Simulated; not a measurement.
## Collinear magnetic orders of MnAs

Wanted: the moments of MnAs and the energy of each order that was tried.

Method: PBE; plane-wave spin-polarised DFT, collinear, PAW, self-consistent single point; PAW set soft_1.

Experimental background.

For MnAs, hexagonal NiAs-type (stoichiometric single crystal from earlier work, 0 K), “Tunable Second-Order Structural Transition in As-Deficient MnAs” (2024, arxiv:2408.07781) quotes earlier work: moment (saturation moment per Mn at 0 K, earlier single crystal) 3.4 ± 0.03 μB [literature value quoted from ref. [15]; 0 K value is necessarily extrapolated].

Report form: the programs' logs are mostly left out.

The database entry behind the starting cell differs from later determinations by our own check (0.1 to 0.3 % short, probably kX units), so it need not match the best structure at ambient conditions.

## (1) The starting structure

The structure is hexagonal, space group P6_3/mmc (No. 194). The conventional cell has a = 3.710 Å, b = 3.710 Å, c = 5.691 Å, α = 90.00°, β = 90.00°, γ = 120.00°. Nearest to Mn lie 6 As at 2.57 Å and 2 Mn at 2.85 Å. Nearest to As lie 6 Mn at 2.57 Å. Farther neighbours are not listed.

Coordinates:

```cif
data_structure
_symmetry_space_group_name_H-M 'P6_3/mmc'
_symmetry_Int_Tables_number 194
_cell_length_a 3.7100
_cell_length_b 3.7100
_cell_length_c 5.6910
_cell_angle_alpha 90.000
_cell_angle_beta 90.000
_cell_angle_gamma 120.000
_cell_volume 67.84
loop_
_atom_site_label
_atom_site_type_symbol
_atom_site_symmetry_multiplicity
_atom_site_Wyckoff_symbol
_atom_site_fract_x
_atom_site_fract_y
_atom_site_fract_z
_atom_site_occupancy
Mn1 Mn 2 a 0.00000 0.00000 0.00000 1
As1 As 2 c 0.33333 0.66667 0.25000 1
```

## (2) Start 1: ferro ++

The density is converged from the given moments; the state reached depends on that start.

All moments start parallel, the simplest order.

File input.yaml:

```yaml
crystal:
  lattice:
    - [3.71, 0.0, 0.0]
    - [-1.855, 3.212954248, 0.0]
    - [0.0, 0.0, 5.691]
  atoms:
    - { symbol: Mn, position: [0.0, 0.0, 0.0], spin: 3.5 }
    - { symbol: Mn, position: [0.0, 0.0, 0.5], spin: 3.5 }
    - { symbol: As, position: [0.3333333333, 0.6666666667, 0.25] }
    - { symbol: As, position: [0.6666666667, 0.3333333333, 0.75] }
magnetization:
  spin_polarized: true
kpoints:
  mp_grid: { grid: [10, 10, 6] }
hamiltonian:
  xc: pbe
  pseudopotentials: { kind: paw, paw: { folder: soft_1 } }
scf:
  occupations: { method: fermi_dirac, width: 0.05 }
  lower_state_search: "off"
checkpoint:
  write: ground.run
  compress: false
  write_wavefunctions: false
  write_every: 100000
```

Launch:

```console
$ dft run input.yaml --threads 4 --pin off --max-ram 8192MiB --backend cpu --events-out ev --progress --plain --runs-dir out
```

It took 4 s on 4 threads of Intel Xeon 6975P-C (Granite Rapids), shared host; peak memory 0.55 GiB; 14 s of CPU time.

Site moment by atom:

```
atom  site moment (μB)
 Mn1              3.15
 Mn2              3.15
 As3             -0.12
 As4             -0.12
```

The run ends ferromagnetic, with moments up to 3.15 μB.

## (3) Order 2, typed as antiferro +−

Opposed moments come next; the k mesh has the same density, so that energies compare.

Changes to input.yaml since step 2:

```diff
@@ -7,3 +7,3 @@
     - { symbol: Mn, position: [0.0, 0.0, 0.0], spin: 3.5 }
-    - { symbol: Mn, position: [0.0, 0.0, 0.5], spin: 3.5 }
+    - { symbol: Mn, position: [0.0, 0.0, 0.5], spin: -3.5 }
     - { symbol: As, position: [0.3333333333, 0.6666666667, 0.25] }
@@ -25 +25,6 @@
   write_every: 100000
+output:
+  write_density: true
+  write_potential: true
+  elf: true
+  volumetric_format: npy
```

Elapsed: 6.6 s, on 4 threads; peak memory 0.62 GiB; 24 s of CPU time.

Site moment by atom:

```
atom  site moment (μB)
 Mn1              2.98
 Mn2             -2.98
 As3              0.00
 As4              0.00
```

The run ends antiferromagnetic, with moments up to 2.98 μB, 33.1 meV an atom above the first run in free energy.

Spin density in the ac plane at fractional y = 0.000, with atoms of Mn within 0.2 Å of it.

Values in e/Å³, 21 rows by 14 columns, each cell a mean:
```
 4.1  2.5  0.9  0.2  0.1  0.0  0.0  0.0  0.0  0.0  0.1  0.3  1.2  2.9
 1.5  1.0  0.4  0.1  0.0  0.0  0.0  0.0  0.0  0.0  0.1  0.2  0.5  1.1
 0.4  0.3  0.1  0.1  0.0  0.0  0.0  0.0  0.0  0.0  0.0  0.1  0.2  0.3
 0.1  0.1  0.0  0.0  0.0  0.0  0.0  0.0  0.0  0.0  0.0  0.0  0.1  0.1
 0.0  0.0  0.0  0.0  0.0  0.0  0.0  0.0  0.0  0.0  0.0  0.0  0.0  0.0
 0.0  0.0  0.0  0.0  0.0  0.0  0.0  0.0  0.0  0.0  0.0  0.0  0.0  0.0
-0.1 -0.1 -0.1  0.0  0.0  0.0  0.0  0.0  0.0  0.0  0.0  0.0 -0.1 -0.1
-0.5 -0.3 -0.2 -0.1  0.0  0.0  0.0  0.0  0.0  0.0  0.0 -0.1 -0.2 -0.4
-2.1 -1.3 -0.5 -0.1 -0.1  0.0  0.0  0.0  0.0  0.0 -0.1 -0.2 -0.6 -1.5
-4.9 -2.9 -1.0 -0.2 -0.1  0.0  0.0  0.0  0.0  0.0 -0.1 -0.4 -1.4 -3.5
-5.5 -3.3 -1.1 -0.3 -0.1  0.0  0.0  0.0  0.0  0.0 -0.1 -0.4 -1.5 -3.9
-2.6 -1.6 -0.6 -0.2 -0.1  0.0  0.0  0.0  0.0  0.0 -0.1 -0.3 -0.8 -1.9
-0.8 -0.5 -0.2 -0.1  0.0  0.0  0.0  0.0  0.0  0.0  0.0 -0.1 -0.3 -0.6
-0.2 -0.1 -0.1  0.0  0.0  0.0  0.0  0.0  0.0  0.0  0.0  0.0 -0.1 -0.2
-0.1  0.0  0.0  0.0  0.0  0.0  0.0  0.0  0.0  0.0  0.0  0.0  0.0  0.0
 0.0  0.0  0.0  0.0  0.0  0.0  0.0  0.0  0.0  0.0  0.0  0.0  0.0  0.0
 0.1  0.1  0.0  0.0  0.0  0.0  0.0  0.0  0.0  0.0  0.0  0.0  0.0  0.1
 0.3  0.2  0.1  0.0  0.0  0.0  0.0  0.0  0.0  0.0  0.0  0.1  0.1  0.2
 1.1  0.7  0.3  0.1  0.0  0.0  0.0  0.0  0.0  0.0  0.0  0.1  0.4  0.8
 3.4  2.1  0.7  0.2  0.1  0.0  0.0  0.0  0.0  0.0  0.1  0.3  1.0  2.5
 5.9  3.5  1.2  0.3  0.1  0.0  0.0  0.0  0.0  0.0  0.1  0.5  1.6  4.2
```
Columns run along a (3.7 Å), rows up along c (5.7 Å). Atoms in or near the plane, at fractional coordinates: Mn at (0.00, 0.00), Mn at (0.00, 0.50).

Valence density in the ac plane at fractional y = 0.000, with atoms of Mn within 0.2 Å of it. It is the smooth field of the valence electrons, not physical close to the nuclei.

Ten steps, logarithmic in the rise over the least value, from '_' (0 e/Å³) to '@' (27 e/Å³), each cell a mean:
```
@@%%++::____________..--**%%
##**==..______________::==**
----..________________..::--
..____________..__________..
____________......__________
____________......__________
....____________________....
==--::..______________..::--
##**==..______________::++##
@@%%**::____________..--**%%
@@%%**::____________..--##@@
%%##++::______________--++##
++==--..______________..--++
::....__________________....
____________......__________
____________......__________
____________....____________
::::..__________________..::
**++--..______________::==++
%%##++::____________..--**%%
@@%%**::____________..==##@@
```
Columns run along a (3.7 Å), rows up along c (5.7 Å). Atoms in or near the plane, at fractional coordinates: Mn at (0.00, 0.00), Mn at (0.00, 0.50).

ELF in the ac plane at fractional y = 0.000, with atoms of Mn within 0.2 Å of it. It is the smooth field of the valence electrons, not physical close to the nuclei.

Ten even steps from '_' (0.15) to '@' (0.79), each cell a mean:
```
@@##==..__..::::..____::++%%
**==::__..----==--::____--++
....__..--++++++++==::____..
______--++**********==::____
....::==**************--::..
....::==************++--....
______::==**********==..____
::..____::==++++++==::__..::
##++--____::------::__..--**
@@%%==..__........____::++%%
@@%%++..____......____::**%%
##**--____::::--::..__..==**
==--..__::====++==--..__..--
______::==********++--..____
____..==++**********++--..__
....::==**************==::..
____..--++**********++::..__
______..--++******++--______
==--..__..--======--..__::==
%%##==____..::::::..__..++##
@@%%++..____......____::**@@
```
Columns run along a (3.7 Å), rows up along c (5.7 Å). Atoms in or near the plane, at fractional coordinates: Mn at (0.00, 0.00), Mn at (0.00, 0.50).

## (4) Start 3: antiferro q=(0,0,1/2) +−+−

Wavevectors q are in fractions of the reciprocal vectors of the first cell as typed.

This order needs a doubled cell of 8 atoms.

input.yaml, the sections that differ from step 3:

```yaml
crystal:
  lattice:
    - [3.71, 0.0, 0.0]
    - [-1.855, 3.212954248, 0.0]
    - [0.0, 0.0, 11.382]
  atoms:
    - { symbol: Mn, position: [0.0, 0.0, 0.0], spin: 3.5 }
    - { symbol: Mn, position: [0.0, 0.0, 0.5], spin: -3.5 }
    - { symbol: Mn, position: [0.0, 0.0, 0.25], spin: 3.5 }
    - { symbol: Mn, position: [0.0, 0.0, 0.75], spin: -3.5 }
    - { symbol: As, position: [0.3333333333, 0.6666666667, 0.125] }
    - { symbol: As, position: [0.3333333333, 0.6666666667, 0.625] }
    - { symbol: As, position: [0.6666666667, 0.3333333333, 0.375] }
    - { symbol: As, position: [0.6666666667, 0.3333333333, 0.875] }
kpoints:
  mp_grid: { grid: [10, 10, 3] }
# magnetization, hamiltonian, scf, checkpoint: as in step 3
# output: removed
```

Elapsed: 8.3 s, on 4 threads; peak memory 0.76 GiB; 31 s of CPU time.

Site moment by atom:

```
atom  site moment (μB)
 Mn1              3.06
 Mn2             -3.06
 Mn3              3.06
 Mn4             -3.06
 As5             -0.12
 As6              0.12
 As7              0.00
 As8              0.00
```

The run ends antiferromagnetic, with moments up to 3.06 μB, 6.16 meV an atom above the first run in free energy.

## (5) Order 4, typed as antiferro q=(0,1/2,0) +−+−

A self-consistent run from these starting moments shows which magnetic state they lead to.

The cell is doubled to 8 atoms to hold this order.

This run holds the same structure in another cell (b 3.710 → 7.420 Å, c 11.382 → 5.691 Å).

input.yaml, the sections that differ from step 4:

```yaml
crystal:
  lattice:
    - [3.71, 0.0, 0.0]
    - [-3.71, 6.425908496, 0.0]
    - [0.0, 0.0, 5.691]
  atoms:
    - { symbol: Mn, position: [0.0, 0.0, 0.0], spin: 3.5 }
    - { symbol: Mn, position: [0.0, 0.5, 0.0], spin: -3.5 }
    - { symbol: Mn, position: [0.0, 0.0, 0.5], spin: 3.5 }
    - { symbol: Mn, position: [0.0, 0.5, 0.5], spin: -3.5 }
    - { symbol: As, position: [0.3333333333, 0.3333333334, 0.25] }
    - { symbol: As, position: [0.3333333333, 0.8333333333, 0.25] }
    - { symbol: As, position: [0.6666666667, 0.1666666666, 0.75] }
    - { symbol: As, position: [0.6666666667, 0.6666666666, 0.75] }
kpoints:
  mp_grid: { grid: [10, 5, 6] }
# magnetization, hamiltonian, scf, checkpoint: as in step 4
```

Elapsed: 28 s, on 4 threads; peak memory 1.3 GiB; 1.7 min of CPU time.

The run ends antiferromagnetic, with moments up to 2.99 μB, 33.0 meV an atom above the first run in free energy.

## (6) Start 5: antiferro q=(0,1/2,0) +−−+

The cell is doubled to 8 atoms to hold this order.

Changes to input.yaml since step 5:

```diff
@@ -8,4 +8,4 @@
     - { symbol: Mn, position: [0.0, 0.5, 0.0], spin: -3.5 }
-    - { symbol: Mn, position: [0.0, 0.0, 0.5], spin: 3.5 }
-    - { symbol: Mn, position: [0.0, 0.5, 0.5], spin: -3.5 }
+    - { symbol: Mn, position: [0.0, 0.0, 0.5], spin: -3.5 }
+    - { symbol: Mn, position: [0.0, 0.5, 0.5], spin: 3.5 }
     - { symbol: As, position: [0.3333333333, 0.3333333334, 0.25] }
```

Run time: 12 s. Hardware: 4 threads; peak memory 1.2 GiB.

The run ends antiferromagnetic, with moments up to 3.12 μB, 44.8 meV an atom above the first run in free energy.

## (7) The states side by side

Lowest of the starts tried; no proof of the ground state. Ranking, by row:

```
               typed order        final state  order kept  energy over the lowest (meV an atom)  energy (meV a magnetic atom)  largest moment (μB)  net moment (μB a cell)  atoms
                  ferro ++      ferromagnetic         yes                                     0                             0                3.148                   6.266      4
antiferro q=(0,0,1/2) +-+-  antiferromagnetic         yes                                 6.158                         12.32                3.063                       0      8
antiferro q=(0,1/2,0) +-+-  antiferromagnetic         yes                                 32.97                         65.93                2.986                       0      8
              antiferro +-  antiferromagnetic         yes                                  33.1                         66.21                2.984                       0      4
antiferro q=(0,1/2,0) +--+  antiferromagnetic         yes                                 44.81                         89.62                3.115                       0      8
```

## (8) Against a Heisenberg model

Couplings from a run on the lowest state (constrained moments), the nearest shells, then any above a tenth of the largest J:

```
 pair  distance (Å)  mean J (meV)  range within the shell (meV)
Mn–Mn          2.85          32.5                             0
Mn–Mn          3.71          6.43                             0
Mn–Mn          4.68         -1.84                             0
Mn–Mn          5.69         -5.00                             0
Mn–Mn          6.43         -1.20                             0
Mn–Mn          6.79        -0.978                             0
Mn–Mn          7.03          1.54                             0
Mn–Mn          7.42         0.692                             0
```

With E = −Σ J e·e over ordered pairs, summed pair by pair out to 11.35 Å, the orders cost (meV a magnetic atom):

```
               typed order  self-consistent  from the couplings
                  ferro ++              0.0                 0.0
antiferro q=(0,0,1/2) +-+-             12.3                61.8
antiferro q=(0,1/2,0) +-+-             65.9                53.3
              antiferro +-             66.2               120.6
antiferro q=(0,1/2,0) +--+             89.6               161.4
```

## (9) Outcome

```yaml
lowest_state_found: ferromagnetic (typed ferro ++)
largest_site_moment_in_that_state: 3.15 μB
net_moment_a_cell_in_that_state: 6.27 μB
next_state: antiferromagnetic, 12.3 meV a magnetic atom higher
```

In words: Of the runs that finished, the ferromagnetic state from the start «ferro ++» lies lowest, with moments up to 3.15 μB, 12 meV a magnetic atom below the next, an antiferromagnetic state. The moments on Mn change by no more than 6 % between the orders, so they keep their size. The couplings rank the orders otherwise than the self-consistent runs; why was not tested.

**Limits.** Only free energies at a smearing of 0.05 eV are compared; with states at the Fermi level the differences shift at zero width. Only 5 distinct end states were reached, which is no proof of the ground state: further patterns and wavevectors are not in the ranking. Computed site moments are spin alone, and a bulk measurement is set against the net moment of the parallel state; measured ones hold the orbital part as well. The cell is a database entry; whether it is the phase that this substance takes at low temperature was not checked, so the results belong to this structure alone. The program's own search for lower states was off in the run that this rests on.

Calculation against experiment:

| quantity | measured | PBE |
| --- | --- | --- |
| moment (net of the parallel state, a Mn) (μB) | 3.4 | 3.13 (-7.9 %) |

Measured values from arxiv:2408.07781 (2024).

How well it matches: The moment is off by -7.9 %. No cell relaxation is part of this session.

[Logs and program files are shortened in this print: banners, set-up blocks, solver, clock and traceback lines can be left out without a mark of their own.]

[Logs are printed without paths, hosts, clocks, repeated set-up lines and the standing remarks that a program may print on its own settings, such as how far it seeks lower states.]

[Hosts, paths, dates, database ids (printed as entryN), source tags and the programs' standing remarks are cut or masked in the printed files.]

[Where a cell is said to come from a database of computed structures, the database is the Materials Project.]
